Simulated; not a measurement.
# Collinear magnetic orders of NiF3

Aim: find out whether NiF3 carries moments, and which collinear order costs least.

Method: LDA with U = 6 eV on Ni d; plane-wave spin-polarised DFT, collinear, default PAW files, self-consistent single point.

This is a report of a sequence of runs, with most program output left out.

In doubt: warnings of the run leave room for a lower electronic state (step 3), so energies may not be the lowest and differences between runs may mislead.

### Step 1. The starting structure

Symmetry: R-3c, No. 167, trigonal system. Conventional cell: a = 4.767 Å, b = 4.767 Å, c = 12.907 Å, α = 90.00°, β = 90.00°, γ = 120.00°. Nearest to Ni lie 6 F at 1.86 Å. Nearest to F lie 2 Ni at 1.86 Å. Farther neighbours and most contacts between anions are not listed.

Coordinates:

```cif
data_structure
_symmetry_space_group_name_H-M 'R-3c:H'
_symmetry_Int_Tables_number 167
_cell_length_a 4.7667
_cell_length_b 4.7667
_cell_length_c 12.9069
_cell_angle_alpha 90.000
_cell_angle_beta 90.000
_cell_angle_gamma 120.000
_cell_volume 253.97
loop_
_atom_site_label
_atom_site_type_symbol
_atom_site_symmetry_multiplicity
_atom_site_Wyckoff_symbol
_atom_site_fract_x
_atom_site_fract_y
_atom_site_fract_z
_atom_site_occupancy
Ni1 Ni 6 b 0.00000 0.00000 0.50000 1
F1 F 18 e 0.33333 0.03246 0.41667 1
```

### Step 2. Start 1: ferro ++

The first start has every moment pointing the same way.

File input.yaml:

```yaml
crystal:
  lattice:
    - [2.3833283388, 1.376015258, 4.3022965455]
    - [-2.3833283388, 1.376015258, 4.3022965455]
    - [0.0, -2.752030516, 4.3022965455]
  atoms:
    - { symbol: Ni, position: [0.0, 0.0, 0.0], spin: 2.0 }
    - { symbol: Ni, position: [0.5, 0.5, 0.5], spin: 2.0 }
    - { symbol: F, position: [0.25, 0.61578837, 0.88421163] }
    - { symbol: F, position: [0.61578837, 0.88421163, 0.25] }
    - { symbol: F, position: [0.88421163, 0.25, 0.61578837] }
    - { symbol: F, position: [0.75, 0.38421163, 0.11578837] }
    - { symbol: F, position: [0.38421163, 0.11578837, 0.75] }
    - { symbol: F, position: [0.11578837, 0.75, 0.38421163] }
magnetization:
  spin_polarized: true
kpoints:
  mp_grid: { grid: [6, 6, 6] }
hamiltonian:
  xc: lda
  hubbard:
    sites: [{ species: Ni, l: d, u_eff: 6.0 }]
    projectors: ortho-atomic
scf:
  occupations: { method: fermi_dirac, width: 0.1 }
checkpoint:
  write: ground.run
  compress: false
  write_wavefunctions: false
  write_every: 100000
```

Run with:

```bash
$ dft run input.yaml --threads 4 --pin off --max-ram 8192MiB --backend cpu --events-out ev --progress --plain --runs-dir out
```

It took 3 min on 4 threads of Arm Neoverse V1, shared host; peak memory 1.9 GiB; 12 min of CPU time.

Site moment by atom:

| atom | site moment (μB) |
| --- | --- |
| Ni1 | 1.14 |
| Ni2 | 1.14 |
| F3 | -0.06 |
| F4 | -0.06 |
| F5 | -0.06 |
| F6 | -0.06 |
| F7 | -0.06 |
| F8 | -0.06 |

The run ends ferromagnetic, with moments up to 1.14 μB.

### Step 3. Order 2, typed as antiferro +−

Now an order with opposed moments, at the same cutoff and smearing.

To compare like with like, the orbital state of the lowest run so far is carried over.

File input.yaml:

```yaml
crystal:
  lattice:
    - [2.3833283388, 1.376015258, 4.3022965455]
    - [-2.3833283388, 1.376015258, 4.3022965455]
    - [0.0, -2.752030516, 4.3022965455]
  atoms:
    - { symbol: Ni, position: [0.0, 0.0, 0.0], spin: 2.0 }
    - { symbol: Ni, position: [0.5, 0.5, 0.5], spin: -2.0 }
    - { symbol: F, position: [0.25, 0.61578837, 0.88421163] }
    - { symbol: F, position: [0.61578837, 0.88421163, 0.25] }
    - { symbol: F, position: [0.88421163, 0.25, 0.61578837] }
    - { symbol: F, position: [0.75, 0.38421163, 0.11578837] }
    - { symbol: F, position: [0.38421163, 0.11578837, 0.75] }
    - { symbol: F, position: [0.11578837, 0.75, 0.38421163] }
magnetization:
  spin_polarized: true
kpoints:
  mp_grid: { grid: [6, 6, 6] }
hamiltonian:
  xc: lda
  hubbard:
    occupation_matrices:
      a0_more:
        matrix:
          - [0.998, 0.0, 0.0, 0.0, 0.0]
          - [0.0, 0.8861, 0.0, -0.0807, -0.0075]
          - [0.0, 0.0, 0.8861, -0.0075, 0.0807]
          - [0.0, -0.0807, -0.0075, 0.9388, 0.0]
          - [0.0, -0.0075, 0.0807, 0.0, 0.9388]
      a0_less:
        matrix:
          - [0.998, 0.0, 0.0, 0.0, 0.0]
          - [0.0, 0.4876, 0.0, -0.3082, -0.1687]
          - [0.0, 0.0, 0.4876, -0.1687, 0.3082]
          - [0.0, -0.3082, -0.1687, 0.7538, 0.0]
          - [0.0, -0.1687, 0.3082, 0.0, 0.7538]
      a1_more:
        matrix:
          - [0.998, 0.0, 0.0, 0.0, 0.0]
          - [0.0, 0.8861, 0.0, 0.0807, -0.0075]
          - [0.0, 0.0, 0.8861, -0.0075, -0.0807]
          - [0.0, 0.0807, -0.0075, 0.9388, 0.0]
          - [0.0, -0.0075, -0.0807, 0.0, 0.9388]
      a1_less:
        matrix:
          - [0.998, 0.0, 0.0, 0.0, 0.0]
          - [0.0, 0.4876, 0.0, 0.3082, -0.1687]
          - [0.0, 0.0, 0.4876, -0.1687, -0.3082]
          - [0.0, 0.3082, -0.1687, 0.7538, 0.0]
          - [0.0, -0.1687, -0.3082, 0.0, 0.7538]
    sites:
      - { site: 0, l: d, u_eff: 6.0, starting_ns: [{ spin: up, occupation_matrix: a0_more }, { spin: down, occupation_matrix: a0_less }] }
      - { site: 1, l: d, u_eff: 6.0, starting_ns: [{ spin: up, occupation_matrix: a1_less }, { spin: down, occupation_matrix: a1_more }] }
    projectors: ortho-atomic
scf:
  occupations: { method: fermi_dirac, width: 0.1 }
  lower_state_search: "off"
checkpoint:
  write: ground.run
  compress: false
  write_wavefunctions: false
  write_every: 100000
```

Run time: 15 s. Hardware: 4 threads; peak memory 0.6 GiB.

Site moment by atom:

| atom | site moment (μB) |
| --- | --- |
| Ni1 | 1.16 |
| Ni2 | -1.16 |
| F3 | 0.00 |
| F4 | 0.00 |
| F5 | 0.00 |
| F6 | 0.00 |
| F7 | 0.00 |
| F8 | 0.00 |

The run ends antiferromagnetic, with moments up to 1.16 μB, 74.2 meV an atom above the first run in free energy.

### Step 4. Run 3 (antiferro q=(0,1/2,1/2) +−+−)

Wavevectors q are in fractions of the reciprocal vectors of the first cell as typed.

To compare like with like, the orbital state of the lowest run so far is carried over.

This order needs a doubled cell of 16 atoms.

File input.yaml:

```yaml
crystal:
  lattice:
    - [2.3833283388, 1.376015258, 4.3022965455]
    - [-4.7666566776, 2.752030516, 8.604593091]
    - [-2.3833283388, -1.376015258, 8.604593091]
  atoms:
    - { symbol: Ni, position: [0.0, 0.0, 0.0], spin: 2.0 }
    - { symbol: Ni, position: [0.0, 0.5, 0.0], spin: -2.0 }
    - { symbol: Ni, position: [0.5, 0.0, 0.5], spin: 2.0 }
    - { symbol: Ni, position: [0.5, 0.5, 0.5], spin: -2.0 }
    - { symbol: F, position: [0.25, 0.86578837, 0.88421163] }
    - { symbol: F, position: [0.25, 0.36578837, 0.88421163] }
    - { symbol: F, position: [0.61578837, 0.317105815, 0.25] }
    - { symbol: F, position: [0.61578837, 0.817105815, 0.25] }
    - { symbol: F, position: [0.88421163, 0.817105815, 0.61578837] }
    - { symbol: F, position: [0.88421163, 0.317105815, 0.61578837] }
    - { symbol: F, position: [0.75, 0.13421163, 0.11578837] }
    - { symbol: F, position: [0.75, 0.63421163, 0.11578837] }
    - { symbol: F, position: [0.38421163, 0.682894185, 0.75] }
    - { symbol: F, position: [0.38421163, 0.182894185, 0.75] }
    - { symbol: F, position: [0.11578837, 0.182894185, 0.38421163] }
    - { symbol: F, position: [0.11578837, 0.682894185, 0.38421163] }
magnetization:
  spin_polarized: true
kpoints:
  mp_grid: { grid: [6, 3, 6] }
hamiltonian:
  xc: lda
  hubbard:
    occupation_matrices:
      a0_more:
        matrix:
          - [0.998, 0.0, 0.0, 0.0, 0.0]
          - [0.0, 0.8861, 0.0, -0.0807, -0.0075]
          - [0.0, 0.0, 0.8861, -0.0075, 0.0807]
          - [0.0, -0.0807, -0.0075, 0.9388, 0.0]
          - [0.0, -0.0075, 0.0807, 0.0, 0.9388]
      a0_less:
        matrix:
          - [0.998, 0.0, 0.0, 0.0, 0.0]
          - [0.0, 0.4876, 0.0, -0.3082, -0.1687]
          - [0.0, 0.0, 0.4876, -0.1687, 0.3082]
          - [0.0, -0.3082, -0.1687, 0.7538, 0.0]
          - [0.0, -0.1687, 0.3082, 0.0, 0.7538]
      a1_more:
        matrix:
          - [0.998, 0.0, 0.0, 0.0, 0.0]
          - [0.0, 0.8861, 0.0, 0.0807, -0.0075]
          - [0.0, 0.0, 0.8861, -0.0075, -0.0807]
          - [0.0, 0.0807, -0.0075, 0.9388, 0.0]
          - [0.0, -0.0075, -0.0807, 0.0, 0.9388]
      a1_less:
        matrix:
          - [0.998, 0.0, 0.0, 0.0, 0.0]
          - [0.0, 0.4876, 0.0, 0.3082, -0.1687]
          - [0.0, 0.0, 0.4876, -0.1687, -0.3082]
          - [0.0, 0.3082, -0.1687, 0.7538, 0.0]
          - [0.0, -0.1687, -0.3082, 0.0, 0.7538]
    sites:
      - { site: 0, l: d, u_eff: 6.0, starting_ns: [{ spin: up, occupation_matrix: a0_more }, { spin: down, occupation_matrix: a0_less }] }
      - { site: 1, l: d, u_eff: 6.0, starting_ns: [{ spin: up, occupation_matrix: a0_less }, { spin: down, occupation_matrix: a0_more }] }
      - { site: 2, l: d, u_eff: 6.0, starting_ns: [{ spin: up, occupation_matrix: a1_more }, { spin: down, occupation_matrix: a1_less }] }
      - { site: 3, l: d, u_eff: 6.0, starting_ns: [{ spin: up, occupation_matrix: a1_less }, { spin: down, occupation_matrix: a1_more }] }
    projectors: ortho-atomic
scf:
  occupations: { method: fermi_dirac, width: 0.1 }
  lower_state_search: "off"
checkpoint:
  write: ground.run
  compress: false
  write_wavefunctions: false
  write_every: 100000
```

The job ended after 25 s (4 threads; peak memory 1.3 GiB; 99 s of CPU time).

Site moment by atom:

| atom | site moment (μB) |
| --- | --- |
| Ni1 | 1.15 |
| Ni2 | -1.15 |
| Ni3 | 1.15 |
| Ni4 | -1.15 |
| F5 | -0.06 |
| F6 | 0.06 |
| F7 | 0.00 |
| F8 | 0.00 |
| F9 | 0.00 |
| F10 | 0.00 |
| F11 | -0.06 |
| F12 | 0.06 |
| F13 | 0.00 |
| F14 | 0.00 |
| F15 | 0.00 |
| F16 | 0.00 |

The run ends antiferromagnetic, with moments up to 1.15 μB, 44.4 meV an atom above the first run in free energy.

### Step 5. Start 4: antiferro q=(1/2,1/2,1/2) +−+−

A self-consistent run from these starting moments shows which magnetic state they lead to.

To compare like with like, the orbital state of the lowest run so far is carried over.

The cell is doubled to 16 atoms to hold this order.

This run holds the same structure in another cell (a 5.107 → 10.214 Å, b 10.214 → 9.034 Å, α 27.8 → 30.6°, β 50.3 → 27.8°, γ 55.6 → 27.8°).

input.yaml, the sections that differ from step 4:

```yaml
crystal:
  lattice:
    - [4.7666566776, 2.752030516, 8.604593091]
    - [0.0, 2.752030516, 8.604593091]
    - [2.3833283388, -1.376015258, 8.604593091]
  atoms:
    - { symbol: Ni, position: [0.0, 0.0, 0.0], spin: 2.0 }
    - { symbol: Ni, position: [0.5, 0.0, 0.0], spin: -2.0 }
    - { symbol: Ni, position: [0.75, 0.5, 0.5], spin: 2.0 }
    - { symbol: Ni, position: [0.25, 0.5, 0.5], spin: -2.0 }
    - { symbol: F, position: [0.375, 0.61578837, 0.88421163] }
    - { symbol: F, position: [0.875, 0.61578837, 0.88421163] }
    - { symbol: F, position: [0.74078837, 0.88421163, 0.25] }
    - { symbol: F, position: [0.24078837, 0.88421163, 0.25] }
    - { symbol: F, position: [0.00921163, 0.25, 0.61578837] }
    - { symbol: F, position: [0.50921163, 0.25, 0.61578837] }
    - { symbol: F, position: [0.125, 0.38421163, 0.11578837] }
    - { symbol: F, position: [0.625, 0.38421163, 0.11578837] }
    - { symbol: F, position: [0.75921163, 0.11578837, 0.75] }
    - { symbol: F, position: [0.25921163, 0.11578837, 0.75] }
    - { symbol: F, position: [0.49078837, 0.75, 0.38421163] }
    - { symbol: F, position: [0.99078837, 0.75, 0.38421163] }
kpoints:
  mp_grid: { grid: [3, 6, 6] }
# magnetization, hamiltonian, scf, checkpoint: as in step 4
```

The job ended after 14 s (4 threads; peak memory 0.85 GiB; 54 s of CPU time).

The run ends antiferromagnetic, with moments up to 1.14 μB, 25.2 meV an atom above the first run in free energy.

### Step 6. Order 5, typed as antiferro q=(0,0,1/2) +−+−

The shells start from the occupation matrices of the lowest run so far, in the hope that the orders share one orbital state.

This order needs a doubled cell of 16 atoms.

This run holds the same structure in another cell (a 10.214 → 5.107 Å, b 9.034 → 5.107 Å, c 9.034 → 10.214 Å, α 30.6 → 55.6°, β 27.8 → 55.6°, γ 27.8 → 55.6°).

input.yaml, the sections that differ from step 5:

```yaml
crystal:
  lattice:
    - [2.3833283388, 1.376015258, 4.3022965455]
    - [-2.3833283388, 1.376015258, 4.3022965455]
    - [0.0, -5.504061032, 8.604593091]
  atoms:
    - { symbol: Ni, position: [0.0, 0.0, 0.0], spin: 2.0 }
    - { symbol: Ni, position: [0.0, 0.0, 0.5], spin: -2.0 }
    - { symbol: Ni, position: [0.5, 0.5, 0.25], spin: 2.0 }
    - { symbol: Ni, position: [0.5, 0.5, 0.75], spin: -2.0 }
    - { symbol: F, position: [0.25, 0.61578837, 0.442105815] }
    - { symbol: F, position: [0.25, 0.61578837, 0.942105815] }
    - { symbol: F, position: [0.61578837, 0.88421163, 0.125] }
    - { symbol: F, position: [0.61578837, 0.88421163, 0.625] }
    - { symbol: F, position: [0.88421163, 0.25, 0.307894185] }
    - { symbol: F, position: [0.88421163, 0.25, 0.807894185] }
    - { symbol: F, position: [0.75, 0.38421163, 0.057894185] }
    - { symbol: F, position: [0.75, 0.38421163, 0.557894185] }
    - { symbol: F, position: [0.38421163, 0.11578837, 0.375] }
    - { symbol: F, position: [0.38421163, 0.11578837, 0.875] }
    - { symbol: F, position: [0.11578837, 0.75, 0.192105815] }
    - { symbol: F, position: [0.11578837, 0.75, 0.692105815] }
kpoints:
  mp_grid: { grid: [6, 6, 3] }
# magnetization, hamiltonian, scf, checkpoint: as in step 5
```

Run time: 33 s. Hardware: 4 threads; peak memory 1.1 GiB; 2.2 min of CPU time.

The run ends antiferromagnetic, with moments up to 1.14 μB, 23.9 meV an atom above the first run in free energy.

### Step 7. Run 6 (antiferro q=(0,1/2,1/2) +−−+)

To compare like with like, the orbital state of the lowest run so far is carried over.

This order needs a doubled cell of 16 atoms.

File input.yaml:

```yaml
crystal:
  lattice:
    - [2.3833283388, 1.376015258, 4.3022965455]
    - [-4.7666566776, 2.752030516, 8.604593091]
    - [-2.3833283388, -1.376015258, 8.604593091]
  atoms:
    - { symbol: Ni, position: [0.0, 0.0, 0.0], spin: 2.0 }
    - { symbol: Ni, position: [0.0, 0.5, 0.0], spin: -2.0 }
    - { symbol: Ni, position: [0.5, 0.0, 0.5], spin: -2.0 }
    - { symbol: Ni, position: [0.5, 0.5, 0.5], spin: 2.0 }
    - { symbol: F, position: [0.25, 0.86578837, 0.88421163] }
    - { symbol: F, position: [0.25, 0.36578837, 0.88421163] }
    - { symbol: F, position: [0.61578837, 0.317105815, 0.25] }
    - { symbol: F, position: [0.61578837, 0.817105815, 0.25] }
    - { symbol: F, position: [0.88421163, 0.817105815, 0.61578837] }
    - { symbol: F, position: [0.88421163, 0.317105815, 0.61578837] }
    - { symbol: F, position: [0.75, 0.13421163, 0.11578837] }
    - { symbol: F, position: [0.75, 0.63421163, 0.11578837] }
    - { symbol: F, position: [0.38421163, 0.682894185, 0.75] }
    - { symbol: F, position: [0.38421163, 0.182894185, 0.75] }
    - { symbol: F, position: [0.11578837, 0.182894185, 0.38421163] }
    - { symbol: F, position: [0.11578837, 0.682894185, 0.38421163] }
magnetization:
  spin_polarized: true
kpoints:
  mp_grid: { grid: [6, 3, 6] }
hamiltonian:
  xc: lda
  hubbard:
    occupation_matrices:
      a0_more:
        matrix:
          - [0.998, 0.0, 0.0, 0.0, 0.0]
          - [0.0, 0.8861, 0.0, -0.0807, -0.0075]
          - [0.0, 0.0, 0.8861, -0.0075, 0.0807]
          - [0.0, -0.0807, -0.0075, 0.9388, 0.0]
          - [0.0, -0.0075, 0.0807, 0.0, 0.9388]
      a0_less:
        matrix:
          - [0.998, 0.0, 0.0, 0.0, 0.0]
          - [0.0, 0.4876, 0.0, -0.3082, -0.1687]
          - [0.0, 0.0, 0.4876, -0.1687, 0.3082]
          - [0.0, -0.3082, -0.1687, 0.7538, 0.0]
          - [0.0, -0.1687, 0.3082, 0.0, 0.7538]
      a1_more:
        matrix:
          - [0.998, 0.0, 0.0, 0.0, 0.0]
          - [0.0, 0.8861, 0.0, 0.0807, -0.0075]
          - [0.0, 0.0, 0.8861, -0.0075, -0.0807]
          - [0.0, 0.0807, -0.0075, 0.9388, 0.0]
          - [0.0, -0.0075, -0.0807, 0.0, 0.9388]
      a1_less:
        matrix:
          - [0.998, 0.0, 0.0, 0.0, 0.0]
          - [0.0, 0.4876, 0.0, 0.3082, -0.1687]
          - [0.0, 0.0, 0.4876, -0.1687, -0.3082]
          - [0.0, 0.3082, -0.1687, 0.7538, 0.0]
          - [0.0, -0.1687, -0.3082, 0.0, 0.7538]
    sites:
      - { site: 0, l: d, u_eff: 6.0, starting_ns: [{ spin: up, occupation_matrix: a0_more }, { spin: down, occupation_matrix: a0_less }] }
      - { site: 1, l: d, u_eff: 6.0, starting_ns: [{ spin: up, occupation_matrix: a0_less }, { spin: down, occupation_matrix: a0_more }] }
      - { site: 2, l: d, u_eff: 6.0, starting_ns: [{ spin: up, occupation_matrix: a1_less }, { spin: down, occupation_matrix: a1_more }] }
      - { site: 3, l: d, u_eff: 6.0, starting_ns: [{ spin: up, occupation_matrix: a1_more }, { spin: down, occupation_matrix: a1_less }] }
    projectors: ortho-atomic
scf:
  occupations: { method: fermi_dirac, width: 0.1 }
  lower_state_search: "off"
checkpoint:
  write: ground.run
  compress: false
  write_wavefunctions: false
  write_every: 100000
```

It took 25 s on 4 threads; peak memory 1.3 GiB.

The run ends antiferromagnetic, with moments up to 1.14 μB, 19.4 meV an atom above the first run in free energy.

### Step 8. Energies of the orders

Lowest of the starts tried; no proof of the ground state. Ranking, by row:

| typed order | final state | order kept | energy over the lowest (meV an atom) | energy (meV a magnetic atom) | largest moment (μB) | net moment (μB a cell) | atoms |
| --- | --- | --- | --- | --- | --- | --- | --- |
| ferro ++ | ferromagnetic | yes | 0 | 0 | 1.14 | 2.003 | 8 |
| antiferro q=(0,1/2,1/2) +--+ | antiferromagnetic | yes | 19.4 | 77.61 | 1.141 | 0 | 16 |
| antiferro q=(0,0,1/2) +-+- | antiferromagnetic | yes | 23.91 | 95.63 | 1.14 | 0 | 16 |
| antiferro q=(1/2,1/2,1/2) +-+- | antiferromagnetic | yes | 25.23 | 100.9 | 1.14 | 0 | 16 |
| antiferro q=(0,1/2,1/2) +-+- | antiferromagnetic | yes | 44.44 | 177.7 | 1.152 | 0 | 16 |
| antiferro +- | antiferromagnetic | yes | 74.2 | 296.8 | 1.165 | 0 | 8 |

### Step 9. Against a Heisenberg model

Couplings from a run on the lowest state (constrained moments), the nearest shells, then any above a tenth of the largest J:

| pair | distance (Å) | mean J (meV) | range within the shell (meV) |
| --- | --- | --- | --- |
| Ni–Ni | 3.49 | 14.2 | 0 |
| Ni–Ni | 4.77 | -0.428 | 0 |
| Ni–Ni | 5.11 | -0.330 | 0 |
| Ni–Ni | 5.91 | -0.0169 | 0 |
| Ni–Ni | 6.45 | 0.0817 | 0 |
| Ni–Ni | 6.99 | 0.305 | 0 |
| Ni–Ni | 7.59 | -0.0239 | 0 |
| Ni–Ni | 8.02 | 0.00755 | 0 |

With E = −Σ J e·e over ordered pairs, summed pair by pair out to 11.51 Å, the orders cost (meV a magnetic atom):

| typed order | self-consistent | from the couplings |
| --- | --- | --- |
| ferro ++ | 0.0 | 0.0 |
| antiferro q=(0,1/2,1/2) +--+ | 77.6 | 51.2 |
| antiferro q=(0,0,1/2) +-+- | 95.6 | 84.8 |
| antiferro q=(1/2,1/2,1/2) +-+- | 100.9 | 85.4 |
| antiferro q=(0,1/2,1/2) +-+- | 177.7 | 108.3 |
| antiferro +- | 296.8 | 171.7 |

### Step 10. Results

| Item | Value |
| --- | --- |
| lowest state found | ferromagnetic (typed ferro ++) |
| largest site moment in that state | 1.14 μB |
| net moment a cell in that state | 2 μB |
| next state | antiferromagnetic, 77.6 meV a magnetic atom higher |

In words: Of the runs that finished, the ferromagnetic state from the start «ferro ++» lies lowest, with moments up to 1.14 μB, 78 meV a magnetic atom below the next, an antiferromagnetic state. The moments on Ni change by no more than 3 % between the orders, so they keep their size. The couplings rank the orders as the self-consistent runs do; the largest miss is 125 meV, on an order at 297 meV.

**Limits.** Only free energies at a smearing of 0.1 eV are compared; with states at the Fermi level the differences shift at zero width. Only 6 distinct collinear end states were compared; further patterns, canted and longer-period orders are not in the ranking. The cell is a computed entry of a database, at its computed volume; whether it is the phase that this substance takes at low temperature was not checked, so the results belong to this structure alone. This state has no gap, for one spin at least. Whether the real crystal is a metal was not checked: correlation or a distortion that this level or cell lacks can open a gap in such compounds, and a U can create order in a metal.

[Logs and program files are shortened in this print: banners, set-up blocks, solver, clock and traceback lines can be left out without a mark of their own.]

[Logs are printed without paths, hosts, clocks, repeated set-up lines and the standing remarks that a program may print on its own settings, such as how far it seeks lower states.]

[Hosts, paths, dates, database ids (printed as entryN), source tags and the programs' standing remarks are cut or masked in the printed files.]

[Where a cell is said to come from a database of computed structures, the database is the Materials Project.]
